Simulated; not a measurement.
# S_Cd in CdS (F-43m), charge 0

How does the lattice of CdS (F-43m) respond to S_Cd at charge 0, and which states lie at the filling edge? The model is a cell of 54 host atoms with 1 Cd taken out and 1 S put in.

Calculated with an electronic-structure code; plane-wave PAW DFT, r2SCAN; relaxation and single points of a defect supercell.

**1. The starting structure**

The cell holds 54 atoms: 26 Cd and 28 S. Its edges and angles: a = 12.471 Å, b = 12.471 Å, c = 12.471 Å, α = 60.0°, β = 60.0°, γ = 60.0°. It derives from CdS (space group F-43m). Nearest the centre at fractional (0.667, 0.333, 0.667): S47 at 0.00 Å, S40 at 2.55 Å, S22 at 2.55 Å, S28 at 2.55 Å, S24 at 2.55 Å, Cd45 at 4.16 Å, Cd37 at 4.16 Å, Cd51 at 4.16 Å.

Known beforehand: the electronic dielectric constant, 6.49, and the static one, 10.34, computed on the host (DFPT, PBEsol, on the r2SCAN cell), and a cell off the functional's own equilibrium shifts the ionic part.

The cell's shortest repeat is 12.5 Å.

**2. Relaxation, r2SCAN**

Each atom starts 0.05 Å or so off its site in a random direction: a symmetric start keeps its symmetry, and would miss off-centre moves and Jahn–Teller distortions. Forces are taken at one point at (¼, ¼, ¼).

A first try with fixed occupations did not converge (100 cycles in all, 6.5 s). This run has a Fermi–Dirac width of 0.01 eV.

Contents of q0.relax_smeared/input.yaml:

```yaml
crystal:
  lattice:
    - [0.0, 8.81802939, 8.81802939]
    - [8.81802939, 0.0, 8.81802939]
    - [8.81802939, 8.81802939, 0.0]
  atoms:
    - { symbol: Cd, position: [0.0, 0.0, 0.0] }
    - { symbol: S, position: [0.25, 0.25, 0.25] }
    - { symbol: Cd, position: [0.0, 0.0, 0.33333333] }
    - { symbol: S, position: [0.25, 0.25, 0.58333333] }
    - { symbol: Cd, position: [0.0, 0.0, 0.66666667] }
    - { symbol: S, position: [0.25, 0.25, 0.91666667] }
    - { symbol: Cd, position: [0.0, 0.33333333, 0.0] }
    - { symbol: S, position: [0.25, 0.58333333, 0.25] }
    - { symbol: Cd, position: [0.0, 0.33333333, 0.33333333] }
    - { symbol: S, position: [0.25, 0.58333333, 0.58333333] }
    - { symbol: Cd, position: [0.0, 0.33333333, 0.66666667] }
    - { symbol: S, position: [0.25, 0.58333333, 0.91666667] }
    - { symbol: Cd, position: [0.0, 0.66666667, 0.0] }
    - { symbol: S, position: [0.25, 0.91666667, 0.25] }
    - { symbol: Cd, position: [0.0, 0.66666667, 0.33333333] }
    - { symbol: S, position: [0.25, 0.91666667, 0.58333333] }
    - { symbol: Cd, position: [0.0, 0.66666667, 0.66666667] }
    - { symbol: S, position: [0.25, 0.91666667, 0.91666667] }
    - { symbol: Cd, position: [0.33333333, 0.0, 0.0] }
    - { symbol: S, position: [0.58333333, 0.25, 0.25] }
    - { symbol: Cd, position: [0.33333333, 0.0, 0.33333333] }
    - { symbol: S, position: [0.58333333, 0.25, 0.58333333] }
    - { symbol: Cd, position: [0.33333333, 0.0, 0.66666667] }
    - { symbol: S, position: [0.58333333, 0.25, 0.91666667] }
    - { symbol: Cd, position: [0.33333333, 0.33333333, 0.0] }
    - { symbol: S, position: [0.58333333, 0.58333333, 0.25] }
    - { symbol: Cd, position: [0.33333333, 0.33333333, 0.33333333] }
    - { symbol: S, position: [0.58333333, 0.58333333, 0.58333333] }
    - { symbol: Cd, position: [0.33333333, 0.33333333, 0.66666667] }
    - { symbol: S, position: [0.58333333, 0.58333333, 0.91666667] }
    - { symbol: Cd, position: [0.33333333, 0.66666667, 0.0] }
    - { symbol: S, position: [0.58333333, 0.91666667, 0.25] }
    - { symbol: Cd, position: [0.33333333, 0.66666667, 0.33333333] }
    - { symbol: S, position: [0.58333333, 0.91666667, 0.58333333] }
    - { symbol: Cd, position: [0.33333333, 0.66666667, 0.66666667] }
    - { symbol: S, position: [0.58333333, 0.91666667, 0.91666667] }
    - { symbol: Cd, position: [0.66666667, 0.0, 0.0] }
    - { symbol: S, position: [0.91666667, 0.25, 0.25] }
    - { symbol: Cd, position: [0.66666667, 0.0, 0.33333333] }
    - { symbol: S, position: [0.91666667, 0.25, 0.58333333] }
    - { symbol: Cd, position: [0.66666667, 0.0, 0.66666667] }
    - { symbol: S, position: [0.91666667, 0.25, 0.91666667] }
    - { symbol: Cd, position: [0.66666667, 0.33333333, 0.0] }
    - { symbol: S, position: [0.91666667, 0.58333333, 0.25] }
    - { symbol: Cd, position: [0.66666667, 0.33333333, 0.33333333] }
    - { symbol: S, position: [0.91666667, 0.58333333, 0.58333333] }
    - { symbol: S, position: [0.66666667, 0.33333333, 0.66666667] }
    - { symbol: S, position: [0.91666667, 0.58333333, 0.91666667] }
    - { symbol: Cd, position: [0.66666667, 0.66666667, 0.0] }
    - { symbol: S, position: [0.91666667, 0.91666667, 0.25] }
    - { symbol: Cd, position: [0.66666667, 0.66666667, 0.33333333] }
    - { symbol: S, position: [0.91666667, 0.91666667, 0.58333333] }
    - { symbol: Cd, position: [0.66666667, 0.66666667, 0.66666667] }
    - { symbol: S, position: [0.91666667, 0.91666667, 0.91666667] }
  host:
    repeats: [3, 3, 3]
    atoms:
      - { symbol: Cd, position: [0.0, 0.0, 0.0] }
      - { symbol: S, position: [0.75, 0.75, 0.75] }
basis:
  ecutwfc: 500
  xc_grid: 2
hamiltonian:
  xc: r2scan
  pseudopotentials: { kind: paw, paw: { folder: soft_1 } }
kpoints:
  mp_grid: { grid: [1, 1, 1], shift: [0.25, 0.25, 0.25] }
scf:
  occupations: { method: fermi_dirac, width: 0.01 }
  max_iter: 100
output:
  forces: true
  charged_corrections:
    epsilon: 6.49
    static_epsilon: 10.34
    defect_position: [0.666667, 0.333333, 0.666667]
relax:
  f_tol: 0.02
  max_steps: 80
  random_displacement: { amplitude: 0.05, seed: 2305 }
checkpoint:
  write: "../q0.relax_smeared.run"
  compress: false
  write_wavefunctions: true
  write_every: 100000
```

The run is started by

```sh
dft run input.yaml --threads 5 --pin off --max-ram 37683MiB --backend cuda --events-out ev --progress --plain --runs-dir out
```

Numbers of over 12 decimals in the logs are rounded to 6 here.

What it wrote:

```text
[... repeated set-up lines and file paths are left out, and long positions are rounded to six places ...]
Engine: dft, x86_64-unknown-linux-gnu
Pseudopotentials: kind: paw
Pseudopotential: Cd, paw, valence charge 20, recommended cutoff 500 eV (meta_gga), soft_1/Cd.paw
Pseudopotential: S, paw, valence charge 6, recommended cutoff 500 eV (meta_gga), soft_1/S.paw
Functional definition: r2SCAN
  parameter k0 = 0.174
  parameter k1 = 0.065
  parameter a1 = 4.9479
  exchange = r2scan_x(k0 = k0, k1 = k1, a1 = a1)
  correlation = r2scan_c
device memory: the entry about to start is reckoned to put 6.4 GiB on a device that reports 63.4 GiB free
GPU FFT provider: cuFFT
GPU libraries: cuBLAS 13.8.2, cuFFT 12.4.0, cuSOLVER 12.3.4
Crystal: 54 atoms, lattice volume = 1371.338 Å³
Basis set: ecut = 500 eV, 34717 PW (Γ), exchange–correlation on 192×192×192 points (8 copies of the dense FFT grid, shifted against one another)
Bands: 413, of which v1, the nominal top of the filled ones, is band 344 counted from 1 (343 counted from 0)
Symmetry: 1 space group operations
k-points: 1
Non-local potential: Cd, projectors of the file, l = 0: 3, l = 1: 2, l = 2: 2, l = 3: 1
Non-local potential: S, projectors of the file, l = 0: 2, l = 1: 2, l = 2: 1
PAW form: soft (Blöchl's): semilocal exchange-correlation on the pseudo side does not see the compensation charge
PAW frozen core: Cd, regenerated for the run's functional (the file was generated under x = pbe(κ = 0.804, μ = 0.219515), c = pbe(β = 0.066725))
PAW frozen core: S, regenerated for the run's functional (the file was generated under x = pbe(κ = 0.804, μ = 0.219515), c = pbe(β = 0.066725))
PAW one-centre angular grid: Cd, 590 points (default); XC on 160 Gauss nodes
PAW one-centre angular grid: S, 302 points (default); XC on 160 Gauss nodes
Initial density: superposition of atomic densities (chi_scale 0.1, normalization cell, long waves kept (reshape's long-wave potential 0.31 eV rms))
Initial wavefunctions: pseudopotential atomic-orbital guess
GPU buffer pool allocated for 884736 grid points (all kernels)
GPU transforms: local potential: pruned to the plane-wave sphere, on 90×90×90; band sums: pruned to the plane-wave sphere, on 96×96×96
Functional: x = r2scan, c = r2scan; τ floored in thin density (d = 2e-4 eV/Å³)
SCF iter   1: F=—  HF=-240378.344214 eV  |F-HF|=—  |Δ(HF+E_count)|=         —  Δρ=3.76e-2  dr2=4.79e1  dr2_τ=7.70e-1  ethr=3.10e-3  ⟨swp⟩=6.0  Hψ=1496  notcnv=0  defer=28
preconditioner: auto → Resta (q_TF=auto, 2.432 Å⁻¹)  ε∞=4.3  [insulator: Δε(μ)=1.042 eV  Ē_g=12.138 eV  σ=0.010 eV  W_gap=1.00  n_scr=330 (ndim 8)  ℏωp=22.0 eV  f_vac=0.076  D(μ)=0.00/eV (n_scr^D=0)  ε∞_Penn≈4.3]
SCF iter   2: F=—  HF=-240372.885489 eV  |F-HF|=—  |Δ(HF+E_count)|=    5.46e0  Δρ=1.98e-2  dr2=6.27e0  dr2_τ=7.47e-1  ethr=3.10e-3  ⟨swp⟩=4.0  Hψ=726  notcnv=0  defer=65
SCF iter   3: F=—  HF=-240372.827733 eV  |F-HF|=—  |Δ(HF+E_count)|=   5.78e-2  Δρ=1.46e-2  dr2=3.72e0  dr2_τ=1.49e-1  ethr=9.11e-4  ⟨swp⟩=4.0  Hψ=737  notcnv=0  defer=58
SCF iter   4: F=—  HF=-240373.205697 eV  |F-HF|=—  |Δ(HF+E_count)|=   3.78e-1  Δρ=1.11e-2  dr2=2.52e0  dr2_τ=1.17e-1  ethr=5.40e-4  ⟨swp⟩=3.0  Hψ=609  notcnv=0  defer=58
SCF iter   5: F=—  HF=-240373.087453 eV  |F-HF|=—  |Δ(HF+E_count)|=   1.18e-1  Δρ=7.62e-3  dr2=1.21e0  dr2_τ=1.71e-2  ethr=3.67e-4  ⟨swp⟩=2.0  Hψ=370  notcnv=0  defer=58
SCF iter   6: F=—  HF=-240372.947220 eV  |F-HF|=—  |Δ(HF+E_count)|=   1.40e-1  Δρ=6.84e-3  dr2=8.38e-1  dr2_τ=1.67e-2  ethr=1.76e-4  ⟨swp⟩=3.0  Hψ=727  notcnv=0  defer=58
SCF iter   7: F=—  HF=-240372.953079 eV  |F-HF|=—  |Δ(HF+E_count)|=   5.86e-3  Δρ=6.88e-3  dr2=8.76e-1  dr2_τ=1.53e-2  ethr=1.22e-4  ⟨swp⟩=2.0  Hψ=356  notcnv=0  defer=58
SCF iter   8: F=—  HF=-240372.946070 eV  |F-HF|=—  |Δ(HF+E_count)|=   7.01e-3  Δρ=3.79e-3  dr2=2.89e-1  dr2_τ=9.80e-3  ethr=1.22e-4  ⟨swp⟩=2.0  Hψ=356  notcnv=0  defer=58
SCF iter   9: F=—  HF=-240372.949275 eV  |F-HF|=—  |Δ(HF+E_count)|=   3.21e-3  Δρ=2.54e-3  dr2=1.20e-1  dr2_τ=1.10e-3  ethr=4.21e-5  ⟨swp⟩=1.0  Hψ=355  notcnv=0  defer=58
SCF iter  10: F=—  HF=-240372.954854 eV  |F-HF|=—  |Δ(HF+E_count)|=   5.58e-3  Δρ=1.76e-3  dr2=5.24e-2  dr2_τ=1.53e-3  ethr=1.74e-5  ⟨swp⟩=1.0  Hψ=355  notcnv=0  defer=58
SCF iter  11: F=—  HF=-240372.960372 eV  |F-HF|=—  |Δ(HF+E_count)|=   5.52e-3  Δρ=5.25e-4  dr2=3.11e-3  dr2_τ=1.87e-4  ethr=7.62e-6  ⟨swp⟩=1.0  Hψ=355  notcnv=0  defer=58
SCF iter  12: F=—  HF=-240372.941105 eV  |F-HF|=—  |Δ(HF+E_count)|=   1.93e-2  Δρ=8.98e-4  dr2=1.56e-2  dr2_τ=2.66e-4  ethr=4.52e-7  ⟨swp⟩=2.0  Hψ=654  notcnv=0  defer=58
SCF iter  13: F=—  HF=-240372.941198 eV  |F-HF|=—  |Δ(HF+E_count)|=   9.28e-5  Δρ=9.98e-4  dr2=1.88e-2  dr2_τ=1.30e-4  ethr=4.52e-7  ⟨swp⟩=2.0  Hψ=356  notcnv=0  defer=58
SCF iter  14: F=—  HF=-240372.940770 eV  |F-HF|=—  |Δ(HF+E_count)|=   4.28e-4  Δρ=7.20e-5  dr2=1.02e-4  dr2_τ=2.24e-5  ethr=4.52e-7  ⟨swp⟩=2.0  Hψ=356  notcnv=0  defer=58
SCF iter  15: F=—  HF=-240372.940801 eV  |F-HF|=—  |Δ(HF+E_count)|=   3.04e-5  Δρ=1.65e-4  dr2=5.06e-4  dr2_τ=7.27e-6  ethr=1.49e-8  ⟨swp⟩=2.0  Hψ=596  notcnv=0  defer=58
SCF iter  16: F=—  HF=-240372.940795 eV  |F-HF|=—  |Δ(HF+E_count)|=   5.37e-6  Δρ=9.65e-5  dr2=1.81e-4  dr2_τ=4.11e-6  ethr=1.49e-8  ⟨swp⟩=2.0  Hψ=596  notcnv=0  defer=58
SCF iter  17: F=—  HF=-240372.940791 eV  |F-HF|=—  |Δ(HF+E_count)|=   4.28e-6  Δρ=4.83e-5  dr2=4.53e-5  dr2_τ=6.39e-7  ethr=1.49e-8  ⟨swp⟩=1.0  Hψ=355  notcnv=0  defer=58
SCF iter  18: F=-240372.940786 eV  HF=-240372.940790 eV  |F-HF|=4.15e-6  |Δ(HF+E_count)|=   7.76e-7  Δρ=1.80e-5  dr2=6.18e-6  dr2_τ=5.36e-8  ethr=1.45e-9  ⟨swp⟩=3.0  Hψ=1357  notcnv=0
SCF 1 converged in 18 iterations: F = -240372.940786 eV  dr2 = 6.18e-6
  greatest PAW one-centre occupation: 1.002 electrons in one spin orbital (limit 2), on the Cd atom at site 52 (counted from 0), in its partial waves of l = 0
relax step   1: F+E_penalty+E_count = -240372.94078618 eV  Δ(F+E_penalty+E_count) = +0.000e0 eV  max|allowed force component| = 1.619e0 eV/Å  Δτ_max = 0.0000 Å  (18 SCF iters, dr2 threshold 1.00e-5 eV, accepted)
[... the SCF cycles and remarks between the steps are left out from here to the last step ...]
relax step   2: F+E_penalty+E_count = -240373.99431331 eV  Δ(F+E_penalty+E_count) = -1.054e0 eV  max|allowed force component| = 3.020e0 eV/Å  Δτ_max = 0.1947 Å  (7 SCF iters, dr2 threshold 1.00e-4 eV, accepted)
relax step   3: F+E_penalty+E_count = -240374.57787650 eV  Δ(F+E_penalty+E_count) = -5.836e-1 eV  max|allowed force component| = 1.571e0 eV/Å  Δτ_max = 0.1917 Å  (6 SCF iters, dr2 threshold 1.00e-4 eV, accepted)
relax step   4: F+E_penalty+E_count = -240374.95408491 eV  Δ(F+E_penalty+E_count) = -3.762e-1 eV  max|allowed force component| = 6.840e-1 eV/Å  Δτ_max = 0.1948 Å  (6 SCF iters, dr2 threshold 1.00e-4 eV, accepted)
relax step   5: F+E_penalty+E_count = -240375.16156167 eV  Δ(F+E_penalty+E_count) = -2.075e-1 eV  max|allowed force component| = 3.870e-1 eV/Å  Δτ_max = 0.2000 Å  (6 SCF iters, dr2 threshold 8.87e-5 eV, accepted)
relax step   6: F+E_penalty+E_count = -240375.21629210 eV  Δ(F+E_penalty+E_count) = -5.473e-2 eV  max|allowed force component| = 2.789e-1 eV/Å  Δτ_max = 0.0498 Å  (5 SCF iters, dr2 threshold 2.84e-5 eV, accepted)
relax step   7: F+E_penalty+E_count = -240375.26813833 eV  Δ(F+E_penalty+E_count) = -5.185e-2 eV  max|allowed force component| = 1.746e-1 eV/Å  Δτ_max = 0.2000 Å  (6 SCF iters, dr2 threshold 2.49e-5 eV, accepted)
relax step   8: F+E_penalty+E_count = -240375.29045444 eV  Δ(F+E_penalty+E_count) = -2.232e-2 eV  max|allowed force component| = 3.328e-1 eV/Å  Δτ_max = 0.2000 Å  (7 SCF iters, dr2 threshold 1.19e-5 eV, accepted)
relax step   9: F+E_penalty+E_count = -240375.32280555 eV  Δ(F+E_penalty+E_count) = -3.235e-2 eV  max|allowed force component| = 1.181e-1 eV/Å  Δτ_max = 0.1002 Å  (5 SCF iters, dr2 threshold 4.34e-5 eV, accepted)
relax step  10: F+E_penalty+E_count = -240375.31041224 eV  Δ(F+E_penalty+E_count) = +1.239e-2 eV  max|allowed force component| = 2.006e-1 eV/Å  Δτ_max = 0.1195 Å  (7 SCF iters, dr2 threshold 1.76e-6 eV, rejected (line search))
relax step  11: F+E_penalty+E_count = -240375.33130581 eV  Δ(F+E_penalty+E_count) = -8.500e-3 eV  max|allowed force component| = 3.564e-2 eV/Å  Δτ_max = 0.0440 Å  (8 SCF iters, accepted)
relax step  12: F+E_penalty+E_count = -240375.33096792 eV  Δ(F+E_penalty+E_count) = +3.379e-4 eV  max|allowed force component| = 2.670e-2 eV/Å  Δτ_max = 0.0363 Å  (8 SCF iters, rejected (line search))
SCF iter   1: F=—  HF=-240375.230884 eV  |F-HF|=—  |Δ(HF+E_count)|=         —  Δρ=9.41e-4  dr2=7.17e-3  dr2_τ=1.45e-1  ethr=1.11e-5  ⟨swp⟩=7.0  Hψ=1521  notcnv=0  defer=65
SCF iter   2: F=—  HF=-240375.313122 eV  |F-HF|=—  |Δ(HF+E_count)|=   8.22e-2  Δρ=4.59e-4  dr2=1.31e-3  dr2_τ=1.45e-4  ethr=1.04e-6  ⟨swp⟩=3.0  Hψ=827  notcnv=0  defer=65
SCF iter   3: F=—  HF=-240375.322304 eV  |F-HF|=—  |Δ(HF+E_count)|=   9.18e-3  Δρ=2.26e-4  dr2=3.51e-4  dr2_τ=2.67e-5  ethr=1.91e-7  ⟨swp⟩=2.0  Hψ=692  notcnv=0  defer=65
SCF iter   4: F=—  HF=-240375.314129 eV  |F-HF|=—  |Δ(HF+E_count)|=   8.18e-3  Δρ=3.07e-5  dr2=1.72e-5  dr2_τ=8.31e-7  ethr=5.10e-8  ⟨swp⟩=2.0  Hψ=692  notcnv=0  defer=65
SCF iter   5: F=—  HF=-240375.332134 eV  |F-HF|=—  |Δ(HF+E_count)|=   1.80e-2  Δρ=1.18e-5  dr2=2.54e-6  dr2_τ=5.43e-8  ethr=2.49e-9  ⟨swp⟩=2.0  Hψ=666  notcnv=0  defer=65
SCF iter   6: F=—  HF=-240375.332135 eV  |F-HF|=—  |Δ(HF+E_count)|=   7.27e-7  Δρ=4.49e-6  dr2=4.21e-7  dr2_τ=2.32e-8  ethr=3.69e-10  ⟨swp⟩=2.0  Hψ=666  notcnv=0  defer=65
SCF iter   7: F=-240375.332135 eV  HF=-240375.332135 eV  |F-HF|=3.03e-9  |Δ(HF+E_count)|=   3.00e-8  Δρ=1.21e-6  dr2=2.97e-8  dr2_τ=7.66e-10  ethr=1.45e-11  ⟨swp⟩=5.0  Hψ=1346  notcnv=0
SCF 13 converged in 7 iterations: F = -240375.332135 eV  dr2 = 2.97e-8
relax step  13: F+E_penalty+E_count = -240375.33213491 eV  Δ(F+E_penalty+E_count) = -8.291e-4 eV  max|allowed force component| = 1.405e-2 eV/Å  Δτ_max = 0.0178 Å  (7 SCF iters, accepted)
NSCF: frozen V_eff on 1 k-points
the band table was solved once a step of the walk had ended and its energy, with any forces and stress, was formed, with the checks that follow a solve (2063 applications of the Hamiltonian). They found nothing against the state; [...]
iter 1 solved again at ethr=4.32e-12 eV; its pass at ethr=3.10e-3 eV (dr2=2.97e-8 eV) is discarded
SCF iter   1: F=—  HF=-240375.332135 eV  |F-HF|=—  |Δ(HF+E_count)|=         —  Δρ=1.20e-6  dr2=2.97e-8  dr2_τ=7.64e-10  ethr=4.32e-12  ⟨swp⟩=2.0  Hψ=1490  notcnv=0
SCF iter   2: F=-240375.332135 eV  HF=-240375.332135 eV  |F-HF|=1.92e-9  |Δ(HF+E_count)|=  8.15e-10  Δρ=6.94e-7  dr2=1.15e-8  dr2_τ=2.95e-10  ethr=4.31e-12  ⟨swp⟩=3.0  Hψ=1079  notcnv=0
SCF 14 converged in 2 iterations: F = -240375.332135 eV  dr2 = 1.15e-8
NSCF: frozen V_eff on 1 k-points
the band table was solved once a step of the walk had ended and its energy, with any forces and stress, was formed, with the checks that follow a solve (1642 applications of the Hamiltonian). They found nothing against the state; [...]
SCF converged after 2 iterations
Free energy (F): -240375.332135 eV
Harris-Foulkes:  -240375.332135 eV  (|F-HF|=1.92e-9)
Internal energy: -240375.332135 eV  (E = F + TS)
E sigma→0 (E₀):  -240375.332135 eV
Fermi energy:    7.340633 eV
--- Per-component energies (eV) ---
  E_band       = -14146.682951
  E_kinetic    = 14399.988484
  E_local      = -107863.651033  (includes V_loc(G=0)·N_el)
  E_nonlocal   = 4121.858145
  E_hartree    = 49079.198945
  E_xc         = -6208.199366
  E_vxc        = -8117.535790  (∫ρ·V_xc dr)
  E_paw        = -124447.274046  (= ΣΔE_a)
  E_vpaw       = -15350.476999  (= ΣTr[D̂ρ^β])
  E_aug_tail   = 0.000308  (compensation charges beyond the density's cutoff)
  E_vtau       = 504.737575  (kinetic-family band-sum trace: ∫τ·v_τ [+ j·A + Jᵃ·Aᵃ] dr)
  E_ewald      = -69439.496220
  E_core_change = -17.757351  (= ΣΔE_core)
  E_smearing   = -0.000000  (= −TS)
  E_closure    = 0.000000  (closes the sum)
  Σ components = -240375.332135   (vs F -240375.332135, Δ=0.00e0)
--- Forces (eV/Å), atoms counted from 1 ---
  atom   1  Cd     0.00127300    -0.00001269    -0.00011683
  atom   2  S     -0.00670561    -0.00075230     0.00055942
  [... 19 atoms left out ...]
  atom  22  S      0.00299435     0.00288431    -0.00292002
  [... 1 atom left out ...]
  atom  24  S      0.00607254    -0.01405261     0.00641478
  atom  25  Cd    -0.00056591     0.00432460     0.00099099
  [... 2 atoms left out ...]
  atom  28  S     -0.00352317     0.00760667    -0.00842231
  [... 8 atoms left out ...]
  atom  37  Cd    -0.00343954     0.00610145    -0.00110065
  [... 2 atoms left out ...]
  atom  40  S     -0.00729654     0.00143326     0.00817600
  atom  41  Cd     0.00420971    -0.00356858     0.00315111
  [... 1 atom left out ...]
  atom  43  Cd     0.00003428     0.00086957     0.00186717
  [... 3 atoms left out ...]
  atom  47  S      0.01015702    -0.00770181    -0.00706472
  [... 5 atoms left out ...]
  atom  53  Cd     0.00286625    -0.00380381     0.00389473
  [... 1 atom left out ...]
  max |Σ_I F_I| component: 1.53e-3 eV/Å
--- Band table (eV) ---
  k-point 0: bands = ["-98.2232", "-98.1570", "-98.0597", "-98.0032", [... 405 left out ...] "13.7648", "13.7819", "13.8288", "13.8492"]
--- Relaxed structure (13 steps of the walk, 11 accepted, 0 SCFs on fresh bases) ---
  F+E_penalty+E_count = -240375.33213491 eV   max|allowed force component| = 1.405e-2 eV/Å
  atoms:
    - { symbol: Cd, position: [0.002203, -0.003236, -0.001790] }
    - { symbol: S, position: [0.250193, 0.250299, 0.253790] }
    [... 19 atoms left out ...]
    - { symbol: S, position: [0.574869, 0.253018, 0.615573] }
    [... 1 atom left out ...]
    - { symbol: S, position: [0.568786, 0.234055, 0.919116] }
    - { symbol: Cd, position: [0.314603, 0.333472, 0.008115] }
    [... 2 atoms left out ...]
    - { symbol: S, position: [0.586593, 0.606242, 0.563097] }
    [... 8 atoms left out ...]
    - { symbol: Cd, position: [0.682682, -0.019055, -0.005819] }
    [... 2 atoms left out ...]
    - { symbol: S, position: [0.909196, 0.252904, 0.586007] }
    - { symbol: Cd, position: [0.678849, -0.007295, 0.674083] }
    [... 1 atom left out ...]
    - { symbol: Cd, position: [0.664912, 0.328828, -0.006398] }
    [... 3 atoms left out ...]
    - { symbol: S, position: [0.584006, 0.347527, 0.712650] }
    [... 5 atoms left out ...]
    - { symbol: Cd, position: [0.670236, 0.673526, 0.656200] }
    [... 1 atom left out ...]
```

Run time: 18 s. Hardware: 1 × NVIDIA H100 80GB HBM3 with 5 threads of AMD EPYC 7R13 (Zen 3), shared host; peak memory 2.4 GiB; 28 s of CPU time.

The steps of the relaxation:

| step | energy less that of the first step (eV) | largest force component (eV/Å) |
| --- | --- | --- |
| 1 | 0.0000 | 1.6189 |
| 2 | -1.0535 | 3.0195 |
| 3 | -1.6371 | 1.5712 |
| 4 | -2.0133 | 0.6840 |
| 5 | -2.2208 | 0.3870 |
| 6 | -2.2755 | 0.2789 |
| 7 | -2.3274 | 0.1746 |
| 8 | -2.3497 | 0.3328 |
| 9 | -2.3820 | 0.1181 |
| 10 | -2.3696 | 0.2006 |
| 11 | -2.3905 | 0.0356 |
| 12 | -2.3902 | 0.0267 |
| 13 | -2.3913 | 0.0140 |

Relaxation steps 10, 12 were tried and not accepted.

The atoms that moved most (Å, from the sites as typed, ahead of the random displacement, the mean shift of all atoms taken out):

| atom | dx | dy | dz | length |
| --- | --- | --- | --- | --- |
| S47 | 0.532 | -0.322 | -0.602 | 0.866 |
| S22 | 0.313 | 0.211 | -0.046 | 0.380 |
| S24 | -0.117 | -0.105 | -0.267 | 0.310 |
| S28 | 0.025 | -0.148 | 0.233 | 0.277 |
| Cd37 | -0.218 | 0.091 | -0.025 | 0.237 |
| Cd25 | 0.075 | -0.092 | -0.162 | 0.201 |
| Cd5 | 0.007 | -0.016 | 0.186 | 0.187 |
| Cd41 | 0.003 | 0.174 | 0.045 | 0.180 |

The largest force component ends at 0.0140 eV/Å, within the tolerance of 0.02 eV/Å. The energy fell by 2.39 eV, counted from the randomly displaced start.

Neighbours of S47 at the end:

| atom | distance (Å) |
| --- | --- |
| S22 | 2.137 |
| S24 | 2.192 |
| S28 | 2.813 |
| S40 | 3.318 |
| Cd25 | 3.530 |
| Cd35 | 3.564 |
| Cd29 | 3.611 |
| Cd43 | 3.979 |

Among the atoms that came to bonding distance: S22–S47 2.14 Å (from 2.55); S24–S47 2.19 Å (from 2.55).

[end of part 1 of 2]

[Logs are printed without paths, hosts, clocks, repeated set-up lines and the standing remarks that a program may print on its own settings, such as how far it seeks lower states.]

[Hosts, paths, dates, database ids (printed as entryN), source tags and the programs' standing remarks are cut or masked in the printed files.]

[A defect's name tells the site on which it was built; relaxed atoms can leave that site.]

[For some hosts the program warned that the k-mesh of the response run may be too coarse for force constants and the static dielectric constant; such warnings are not shown here.]
